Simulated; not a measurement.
# Resistance of the fcc Cu(111) / fcc Pt(111) interface, two mixed layers, 2x2

What does intermixing do to the resistance of the fcc Cu(111) / fcc Pt(111) interface, two mixed layers, 2x2? Experiment: current-perpendicular-to-plane resistances of sputtered multilayers at 4.2 K give 2AR = 1.5 ± 0.1 fΩ m² (J. Bass, CPP magnetoresistance of magnetic multilayers: a critical review, arXiv:1511.07387 (2015), Table 10). Those interfaces are textured, rough and intermixed over some layers.

Main program and level: unnamed code; plane-wave DFT, PBE, PAW files; ballistic transport by layer matching (Landauer), zero bias.

### 1. Set-up

The cell holds 72 atoms: 36 Cu and 36 Pt. Its edges and angles: a = 5.329 Å, b = 5.329 Å, c = 39.357 Å, α = 90.0°, β = 90.0°, γ = 120.0°. It derives from Cu and Pt. Regions: Cu, 36 atoms (34 Cu and 2 Pt); Pt, 36 atoms (2 Cu and 34 Pt). The structure's axis is c.

### 2. Transmission: mixed layers, first draw

Sputtered interfaces are intermixed. The two layers next to the interface are filled half and half at random in a 2×2 cell. Energies from -0.06 to 0.06 eV in steps of 0.04 eV are too few for the program's thermal sum, so it prints no conductance; for a metal the transmission near the Fermi level serves, at a fraction of the cost.

Input file input.yaml:

```yaml
crystal:
  lattice:
    - [5.3292941042, 0.0, 0.0]
    - [-2.6646470521, 4.6153040785, 0.0]
    - [0.0, 0.0, 39.3568880088]
  atoms:
    - { symbol: Cu, position: [0.0, 0.0, 0.025408513] }
    - { symbol: Cu, position: [0.0, 0.5, 0.025408513] }
    - { symbol: Cu, position: [0.5, 0.0, 0.025408513] }
    - { symbol: Cu, position: [0.5, 0.5, 0.025408513] }
    - { symbol: Cu, position: [0.1666666667, 0.3333333333, 0.0742085026] }
    - { symbol: Cu, position: [0.1666666667, 0.8333333333, 0.0742085026] }
    - { symbol: Cu, position: [0.6666666667, 0.3333333333, 0.0742085026] }
    - { symbol: Cu, position: [0.6666666667, 0.8333333333, 0.0742085026] }
    - { symbol: Cu, position: [0.3333333333, 0.1666666667, 0.1230084922] }
    - { symbol: Cu, position: [0.3333333333, 0.6666666667, 0.1230084922] }
    - { symbol: Cu, position: [0.8333333333, 0.1666666667, 0.1230084922] }
    - { symbol: Cu, position: [0.8333333333, 0.6666666667, 0.1230084922] }
    - { symbol: Cu, position: [0.0, 0.0, 0.1718084819] }
    - { symbol: Cu, position: [0.0, 0.5, 0.1718084819] }
    - { symbol: Cu, position: [0.5, 0.0, 0.1718084819] }
    - { symbol: Cu, position: [0.5, 0.5, 0.1718084819] }
    - { symbol: Cu, position: [0.1666666667, 0.3333333333, 0.2206084715] }
    - { symbol: Cu, position: [0.1666666667, 0.8333333333, 0.2206084715] }
    - { symbol: Cu, position: [0.6666666667, 0.3333333333, 0.2206084715] }
    - { symbol: Cu, position: [0.6666666667, 0.8333333333, 0.2206084715] }
    - { symbol: Cu, position: [0.3333333333, 0.1666666667, 0.2694084611] }
    - { symbol: Cu, position: [0.3333333333, 0.6666666667, 0.2694084611] }
    - { symbol: Cu, position: [0.8333333333, 0.1666666667, 0.2694084611] }
    - { symbol: Cu, position: [0.8333333333, 0.6666666667, 0.2694084611] }
    - { symbol: Cu, position: [0.0, 0.0, 0.3182084507] }
    - { symbol: Cu, position: [0.0, 0.5, 0.3182084507] }
    - { symbol: Cu, position: [0.5, 0.0, 0.3182084507] }
    - { symbol: Cu, position: [0.5, 0.5, 0.3182084507] }
    - { symbol: Cu, position: [0.1666666667, 0.3333333333, 0.3670084404] }
    - { symbol: Cu, position: [0.1666666667, 0.8333333333, 0.3670084404] }
    - { symbol: Cu, position: [0.6666666667, 0.3333333333, 0.3670084404] }
    - { symbol: Cu, position: [0.6666666667, 0.8333333333, 0.3670084404] }
    - { symbol: Cu, position: [0.3333333333, 0.1666666667, 0.41580843] }
    - { symbol: Cu, position: [0.3333333333, 0.6666666667, 0.41580843] }
    - { symbol: Pt, position: [0.8333333333, 0.1666666667, 0.41580843] }
    - { symbol: Pt, position: [0.8333333333, 0.6666666667, 0.41580843] }
    - { symbol: Cu, position: [0.0, 0.0, 0.4713639855] }
    - { symbol: Pt, position: [0.0, 0.5, 0.4713639855] }
    - { symbol: Pt, position: [0.5, 0.0, 0.4713639855] }
    - { symbol: Cu, position: [0.5, 0.5, 0.4713639855] }
    - { symbol: Pt, position: [0.1666666667, 0.3333333333, 0.533675107] }
    - { symbol: Pt, position: [0.1666666667, 0.8333333333, 0.533675107] }
    - { symbol: Pt, position: [0.6666666667, 0.3333333333, 0.533675107] }
    - { symbol: Pt, position: [0.6666666667, 0.8333333333, 0.533675107] }
    - { symbol: Pt, position: [0.3333333333, 0.1666666667, 0.5959862285] }
    - { symbol: Pt, position: [0.3333333333, 0.6666666667, 0.5959862285] }
    - { symbol: Pt, position: [0.8333333333, 0.1666666667, 0.5959862285] }
    - { symbol: Pt, position: [0.8333333333, 0.6666666667, 0.5959862285] }
    - { symbol: Pt, position: [0.0, 0.0, 0.65829735] }
    - { symbol: Pt, position: [0.0, 0.5, 0.65829735] }
    - { symbol: Pt, position: [0.5, 0.0, 0.65829735] }
    - { symbol: Pt, position: [0.5, 0.5, 0.65829735] }
    - { symbol: Pt, position: [0.1666666667, 0.3333333333, 0.7206084715] }
    - { symbol: Pt, position: [0.1666666667, 0.8333333333, 0.7206084715] }
    - { symbol: Pt, position: [0.6666666667, 0.3333333333, 0.7206084715] }
    - { symbol: Pt, position: [0.6666666667, 0.8333333333, 0.7206084715] }
    - { symbol: Pt, position: [0.3333333333, 0.1666666667, 0.782919593] }
    - { symbol: Pt, position: [0.3333333333, 0.6666666667, 0.782919593] }
    - { symbol: Pt, position: [0.8333333333, 0.1666666667, 0.782919593] }
    - { symbol: Pt, position: [0.8333333333, 0.6666666667, 0.782919593] }
    - { symbol: Pt, position: [0.0, 0.0, 0.8452307145] }
    - { symbol: Pt, position: [0.0, 0.5, 0.8452307145] }
    - { symbol: Pt, position: [0.5, 0.0, 0.8452307145] }
    - { symbol: Pt, position: [0.5, 0.5, 0.8452307145] }
    - { symbol: Pt, position: [0.1666666667, 0.3333333333, 0.9075418359] }
    - { symbol: Pt, position: [0.1666666667, 0.8333333333, 0.9075418359] }
    - { symbol: Pt, position: [0.6666666667, 0.3333333333, 0.9075418359] }
    - { symbol: Pt, position: [0.6666666667, 0.8333333333, 0.9075418359] }
    - { symbol: Pt, position: [0.3333333333, 0.1666666667, 0.9698529574] }
    - { symbol: Pt, position: [0.3333333333, 0.6666666667, 0.9698529574] }
    - { symbol: Pt, position: [0.8333333333, 0.1666666667, 0.9698529574] }
    - { symbol: Pt, position: [0.8333333333, 0.6666666667, 0.9698529574] }
kpoints:
  mp_grid: { grid: [5, 5, 1] }
hamiltonian:
  xc: pbe
scf:
  occupations: { method: fermi_dirac, width: 0.1 }
output:
  transmission:
    leads: [[12, 16], [52, 56]]
    kmesh: [16, 16]
    e_range: [-0.06, 0.06]
    de: 0.04
  write_potential: true
  write_density: true
  volumetric_format: npy
  elf: true
```

Launch:

```
dft run input.yaml --threads 4 --pin off --max-ram 15360MiB --backend cpu --events-out ev --progress --plain --runs-dir out
```

Numbers of over 12 decimals in the logs are rounded to 6 here.

Output:

```text
Engine: dft, aarch64-unknown-linux-gnu
Pseudopotentials: kind: paw
Pseudopotential: Cu, paw, valence charge 19, recommended cutoff 420 eV (normal), Cu.paw
Pseudopotential: Pt, paw, valence charge 18, recommended cutoff 420 eV (normal), Pt.paw
Functional definition: PBE
  parameter kappa = 0.804
  parameter beta = 0.066725
  exchange = pbe_x(kappa = kappa, mu = beta*pi^2/3)
  correlation = pbe_c(beta = beta)
Crystal: 72 atoms, lattice volume = 968.034 Å³
Basis set: ecut = 420 eV, 18869 PW (Γ)
Bands: 800, of which v1, the nominal top of the filled ones, is band 666 counted from 1 (665 counted from 0)
Symmetry: 1 space group operations
Space group: P1 (ITA 1), of the structure as read, at distance tolerance 9.9e-5 Å
k-points: 13 of 25 (time reversal used)
Non-local potential: Cu, projectors of the file, l = 0: 3, l = 1: 2, l = 2: 3, l = 3: 1
Non-local potential: Pt, projectors of the file, l = 0: 3, l = 1: 2, l = 2: 2, l = 3: 1
PAW form: soft (Blöchl's): semilocal exchange-correlation on the pseudo side does not see the compensation charge
PAW one-centre angular grid: Cu, 590 points (default); XC on 64 Gauss nodes
PAW one-centre angular grid: Pt, 590 points (default); XC on 64 Gauss nodes
Initial density: superposition of atomic densities (neutral atoms: chi_scale 0, normalization atom), corrected by the library's trained network
Initial wavefunctions: pseudopotential atomic-orbital guess
Functional: x = pbe(κ = 0.804, μ = 0.219515), c = pbe(β = 0.066725)
SCF iter   1: F=—  HF=-689332.607669 eV  |F-HF|=—  |Δ(HF+E_count)|=         —  Δρ=9.84e-3  dr2=2.45e1  ethr=1.77e-3  ⟨swp⟩=5.2  Hψ=34852  notcnv=0  defer=870
preconditioner: auto → Kerker (q_TF=auto, 2.877 Å⁻¹)  [metal: Δε(μ)=0.004 eV  Ē_g=9.394 eV  σ=0.100 eV  W_gap=0.01  n_scr=414 (ndim 8)  ℏωp=32.8 eV  f_vac=0.000  D(μ)=55.79/eV (n_scr^D=550)]
SCF iter   2: F=—  HF=-689332.481266 eV  |F-HF|=—  |Δ(HF+E_count)|=   1.26e-1  Δρ=4.77e-3  dr2=1.20e1  ethr=1.77e-3  ⟨swp⟩=1.0  Hψ=11960  notcnv=0  defer=872
SCF iter   3: F=—  HF=-689332.393745 eV  |F-HF|=—  |Δ(HF+E_count)|=   8.75e-2  Δρ=4.02e-3  dr2=2.83e0  ethr=8.98e-4  ⟨swp⟩=1.5  Hψ=9262  notcnv=0  defer=879
SCF iter   4: F=—  HF=-689332.363261 eV  |F-HF|=—  |Δ(HF+E_count)|=   3.05e-2  Δρ=1.60e-3  dr2=3.15e-1  ethr=2.13e-4  ⟨swp⟩=1.0  Hψ=9193  notcnv=0  defer=879
SCF iter   5: F=—  HF=-689332.356023 eV  |F-HF|=—  |Δ(HF+E_count)|=   7.24e-3  Δρ=7.65e-4  dr2=7.30e-2  ethr=2.36e-5  ⟨swp⟩=1.0  Hψ=9193  notcnv=0  defer=879
SCF iter   6: F=—  HF=-689332.354830 eV  |F-HF|=—  |Δ(HF+E_count)|=   1.19e-3  Δρ=3.42e-4  dr2=1.85e-3  ethr=5.48e-6  ⟨swp⟩=1.0  Hψ=9193  notcnv=0  defer=879
SCF iter   7: F=—  HF=-689332.354588 eV  |F-HF|=—  |Δ(HF+E_count)|=   2.42e-4  Δρ=1.37e-4  dr2=1.26e-3  ethr=1.39e-7  ⟨swp⟩=2.0  Hψ=17327  notcnv=0  defer=879
SCF iter   8: F=—  HF=-689332.354572 eV  |F-HF|=—  |Δ(HF+E_count)|=   1.57e-5  Δρ=6.15e-5  dr2=3.53e-4  ethr=9.47e-8  ⟨swp⟩=1.5  Hψ=9957  notcnv=0  defer=879
SCF iter   9: F=—  HF=-689332.354521 eV  |F-HF|=—  |Δ(HF+E_count)|=   5.08e-5  Δρ=1.50e-5  dr2=1.80e-5  ethr=2.65e-8  ⟨swp⟩=1.0  Hψ=9193  notcnv=0  defer=879
SCF iter  10: F=—  HF=-689332.356513 eV  |F-HF|=—  |Δ(HF+E_count)|=   1.99e-3  Δρ=1.38e-5  dr2=3.85e-6  ethr=1.35e-9  ⟨swp⟩=2.1  Hψ=17525  notcnv=0  defer=1077
SCF iter  11: F=—  HF=-689332.356513 eV  |F-HF|=—  |Δ(HF+E_count)|=   1.38e-7  Δρ=1.39e-5  dr2=2.56e-6  ethr=2.89e-10  ⟨swp⟩=2.0  Hψ=17610  notcnv=0  defer=1077
SCF iter  12: F=—  HF=-689332.356513 eV  |F-HF|=—  |Δ(HF+E_count)|=   2.64e-7  Δρ=1.98e-6  dr2=2.93e-7  ethr=1.92e-10  ⟨swp⟩=2.0  Hψ=17209  notcnv=0  defer=1077
SCF iter  13: F=-689332.356513 eV  HF=-689332.356513 eV  |F-HF|=7.21e-8  |Δ(HF+E_count)|=   1.98e-9  Δρ=1.31e-6  dr2=7.19e-8  ethr=7.51e-12  ⟨swp⟩=8.4  Hψ=38759  notcnv=0
SCF 1 converged in 13 iterations: F = -689332.356513 eV  dr2 = 7.19e-8
  greatest PAW one-centre occupation: 1.000 electrons in one spin orbital (limit 2), on the Pt atom at site 34 (counted from 0), in its partial waves of l = 0
transmission: 470 of 4680 steps passed
transmission: 936 of 4680 steps passed
[...]
transmission: 4680 of 4680 steps passed
SCF converged after 13 iterations
Free energy (F): -689332.356513 eV
Harris-Foulkes:  -689332.356513 eV  (|F-HF|=7.21e-8)
Internal energy: -689330.477075 eV  (E = F + TS)
E sigma→0 (E₀):  -689331.416794 eV
Entropy (-TS):   -1.879438 eV (-26.103 meV/atom)
Fermi energy:    20.437966 eV
--- Per-component energies (eV) ---
  E_band       = -16909.509067
  E_kinetic    = 33814.562671
  E_local      = -431800.447888  (includes V_loc(G=0)·N_el)
  E_nonlocal   = 21243.184237
  E_hartree    = 200803.789935
  E_xc         = -12672.312677
  E_vxc        = -15095.630030  (∫ρ·V_xc dr)
  E_paw        = -400223.093021  (= ΣΔE_a)
  E_vpaw       = -26678.895055  (= ΣTr[D̂ρ^β])
  E_aug_tail   = 0.017320  (compensation charges beyond the density's cutoff)
  E_ewald      = -100496.177653
  E_smearing   = -1.879438  (= −TS)
  E_closure    = 0.000000  (closes the sum)
  Σ components = -689332.356513   (vs F -689332.356513, Δ=0.00e0)
--- Band table (eV; the first three rows and the last of 13) ---
  k-point 0: bands = [... 662 lower, 21.0705, 21.0846, 21.0847, 21.0854, 21.1055, 21.1090, 21.1101, 21.1318, ... 130 higher]
  k-point 1: bands = [... 662 lower, 20.5009, 20.5259, 20.5369, 20.5528, 20.5581, 20.5770, 20.5980, 20.6225, ... 130 higher]
  k-point 2: bands = [... 662 lower, 20.1538, 20.1925, 20.2816, 20.2966, 20.3104, 20.3208, 20.4068, 20.4180, ... 130 higher]
  k-point 12: bands = [... 662 lower, 20.3639, 20.3732, 20.3992, 20.4374, 20.4484, 20.4933, 20.4975, 20.5257, ... 130 higher]
--- Transmission ---
  basis      : 211 plane waves across, 36 finite elements along
  points     : 130, standing for a mesh of 16 x 16
  energies   : 4 from -0.060000 to 0.060000 eV about the Fermi level, 0.040000 eV apart; the leads are filled to 0.000000 eV, and channels, transmission and decay are at -0.020000 eV
  crystal 0  : Cu4, at the sites [12, 16], period 1.9206 Å, over 15.36 Å; its Hamiltonian steps by up to 18.2 meV
    offset         : up to 0.0000 Å between an atom of the period and one for which it stands
    channels       : 3.492188e0 a spin
    conductance    : none, the energies end too early or step too widely for 300 K: set another output.transmission.e_range or a lower de, or, where they end at an eighth of basis.ecutwfc, a higher one
  crystal 1  : Pt4, at the sites [52, 56], period 2.4524 Å, over 19.62 Å; its Hamiltonian steps by up to 5.4 meV
    offset         : up to 0.0000 Å between an atom of the period and one for which it stands
    channels       : 4.265625e0 a spin
    conductance    : none, the energies end too early or step too widely for 300 K: set another output.transmission.e_range or a lower de, or, where they end at an eighth of basis.ecutwfc, a higher one
  junction   : crystal 0 to crystal 1, 8.42 to 27.83 Å
    transmission   : 2.144940e0 a spin
    conductance    : none, the energies end too early or step too widely for 300 K: set another output.transmission.e_range or a lower de, or, where they end at an eighth of basis.ecutwfc, a higher one
```

Run time: 38 min. Hardware: 4 threads of Arm Neoverse V1, shared host; peak memory 8 GiB; 2.4 h of CPU time.

This step gave:

```yaml
free_energy: -689332.3565 eV
energy_at_zero_smearing: -689331.4168 eV
fermi_energy: 20.44 eV
cell_area: 24.60 Å²
transmission_per_spin_nearest_the_fermi_level: 2.145
open_channels_per_spin_nearest_the_fermi_level: 3.492
open_channels_per_spin_upper_lead: 4.266
step_of_the_lead_s_potential: 18.2 meV
step_of_the_upper_lead_s_potential: 5.4 meV
```

Per spin. Table of transmission, zone mean by energy, zero at the Fermi level:

```tsv
energy (eV)	transmission, zone mean
-0.0600	2.17
-0.0200	2.14
0.0200	2.14
0.0600	2.13
```

Per spin. The open channels, zone mean by energy, zero at the Fermi level:

```tsv
energy (eV)	lead	upper lead
-0.0600	3.51	4.48
-0.0200	3.49	4.27
0.0200	3.49	4.17
0.0600	3.51	4.07
```

Transmission over k1 and k2. At -0.0200 eV from the Fermi level (the log's summary may quote the solved energy on the other side of it).

Ten even steps from '_' (1.46) to '@' (3.27):
```
==--====------::::::==--....--==
==----==++----::::::----..++..--
--------++----::--::----..++==..
__--========::__==--==--________
::--::::--==++++++__------::::::
__..::::::++########======::....
====--====++%%@@@@%%**==========
++==========**@@**@@**==========
============**%%@@@@%%++====--==
__....::======########++::::::..
::::::::------__++++++==--::::--
__________--==--==__::========--
--..==++..----::--::----++------
==--..++..----::::::----++==----
====--....--==::::::------====--
======--__----::::::----__--====
```
Columns: k1 (b1) from -0.5 to 0.438; rows upwards: k2 (b2) from -0.5 to 0.438.

Open channels over k1 and k2. At -0.0200 eV from the Fermi level (the log's summary may quote the solved energy on the other side of it).

Ten even steps from '_' (3.00) to '@' (4.00):
```
@@@@@@________@@@@@@____________
__@@@@@@______@@@@@@____________
____@@@@@@____@@@@@@____________
______@@@@@@@@__@@@@____________
________@@@@@@@@@@______________
________@@@@@@@@@@@@@@__________
@@@@@@@@@@@@@@@@@@@@@@@@@@@@@@@@
@@@@@@@@@@@@@@@@@@@@@@@@@@@@@@@@
@@@@@@@@@@@@@@@@@@@@@@@@@@@@@@@@
____________@@@@@@@@@@@@@@______
________________@@@@@@@@@@______
______________@@@@__@@@@@@@@____
______________@@@@@@____@@@@@@__
______________@@@@@@______@@@@@@
@@____________@@@@@@________@@@@
@@@@__________@@@@@@__________@@
```
Columns: k1 (b1) from -0.5 to 0.438; rows upwards: k2 (b2) from -0.5 to 0.438.

Valence density in the ca plane at fractional y = 0.000, with atoms of Cu and Pt within 0.2 Å of it. It is the smooth field of the valence electrons, not physical close to the nuclei.

Ten steps, logarithmic in the rise over the least value, from '0' (0 e/Å³) to '9' (49 e/Å³), each cell a mean:
```
00000000013785100000000000158740000000000000
00000000001342000000011110024310001110000111
11100111000000001110123210000000012321001232
12100122100000001211123310001000012321001332
01100011000121000110112210123310012221001221
00000000002664100000001100245531001110000110
00000000014996200000000001356652000000000000
00000000013885100000000000256641000000000000
00000000001342000000000000134421001110000111
11100111000000001110011100011100012321001232
12100122100000001210012100000000012321001332
01100011000121000100001100012100012221001221
00000000002664100000000000146520001110000110
00000000014996200000000000269951000000000000
```
Columns run along c (16.0 Å, from fractional 0.21 to 0.62 of the cell), rows up along a (5.3 Å). Atoms in or near the plane, at fractional coordinates: Cu at (0.32, 0.00), Cu at (0.32, 0.50), Cu at (0.47, 0.00), Pt at (0.47, 0.50).

ELF in the ca plane at fractional y = 0.000, with atoms of Cu and Pt within 0.2 Å of it. It is the smooth field of the valence electrons, not physical close to the nuclei.

Ten even steps from '0' (0.13) to '9' (0.84), each cell a mean:
```
11111111101572011101111221027510012210001111
00011000110110010001122211001100112221001221
00001000011000100001223321100000123332112343
00001000011111100001234421112111124432112343
00001000010000110001223321234421112321112232
10011101100331011001122112257652111111001111
21111112101793012111111122377762111210000121
11111111101562011100001112367752111211001111
00011000110110010000100001246531112221011222
00001000011000100000000001223211123332112343
00001000011111100000000000111111124432112343
00001000010000110000100000000000122321112232
10011101100231011000100010013200011211001111
21111112101893011100111110039710012210000121
```
Columns run along c (16.0 Å, from fractional 0.21 to 0.62 of the cell), rows up along a (5.3 Å). Atoms in or near the plane, at fractional coordinates: Cu at (0.32, 0.00), Cu at (0.32, 0.50), Cu at (0.47, 0.00), Pt at (0.47, 0.50).

Electrostatic potential energy in the ca plane at fractional y = 0.000, with atoms of Cu and Pt within 0.2 Å of it. With pseudopotentials it is smooth inside the atoms' cores, unlike the true potential.

Ten even steps from '0' (-34 eV) to '9' (23 eV), each cell a mean:
```
99999999984002799999999999720048999999999999
98999988997446899899987789964479998789999778
76789867899889997678864579998999985458997546
76789866899999997678863479999999985348997435
87899888998768998789976689864579987568998657
99999999985113899999998899610038998889999889
99999999983001699999999998400016999999999999
99999999984002799999999999500017999999999999
98999988997446899899998999841258998789999778
76789867899889997679986789987899985458997546
76789866899999997678976689999999985347997435
87899888998778998789987899987789987568998657
99999999985113899999999999831259999889999889
99999999983001699999999999610038999999999999
```
Columns run along c (16.0 Å, from fractional 0.21 to 0.62 of the cell; values clipped at the 3rd and 97th percentile), rows up along a (5.3 Å). Atoms in or near the plane, at fractional coordinates: Cu at (0.32, 0.00), Cu at (0.32, 0.50), Cu at (0.47, 0.00), Pt at (0.47, 0.50).

Over the solved energies the transmission per spin lies between 2.13 and 2.17, out of 3.5 channels of the lead on average (up to 3.51).

### 3. Resistance: mixed layers, first draw

This step: plane-wave DFT, PBE, PAW files; ballistic transport by layer matching (Landauer), zero bias; specific resistance of one interface, 1/T less the mean of the leads' 1/N.

Numbers from this step:

```yaml
area_resistance: 0.6511 fΩ m²
t_over_the_leads_mean_channel_count: 0.5544
twice_the_interface_resistance_2ar_or_2ar_star_for_magnets: 1.302 fΩ m²
```

Twice the interface resistance is 1.30 fΩ m² here, against 1.5 measured.

By hand, with T and the leads' channels N averaged over the energies near the Fermi level: RA = A (h/2e²)(1/T − ½[1/N₁ + 1/N₂]) = 24.60×10⁻²⁰ m² × 12 906 Ω × (1/2.147 − ½[1/3.5 + 1/4.246]) = 0.651 fΩ m².

[end of part 1 of 2]

[Logs are printed without paths, hosts, clocks, repeated set-up lines and the standing remarks that a program may print on its own settings, such as how far it seeks lower states.]

[Hosts, paths, dates, database ids (printed as entryN), source tags and the programs' standing remarks are cut or masked in the printed files.]
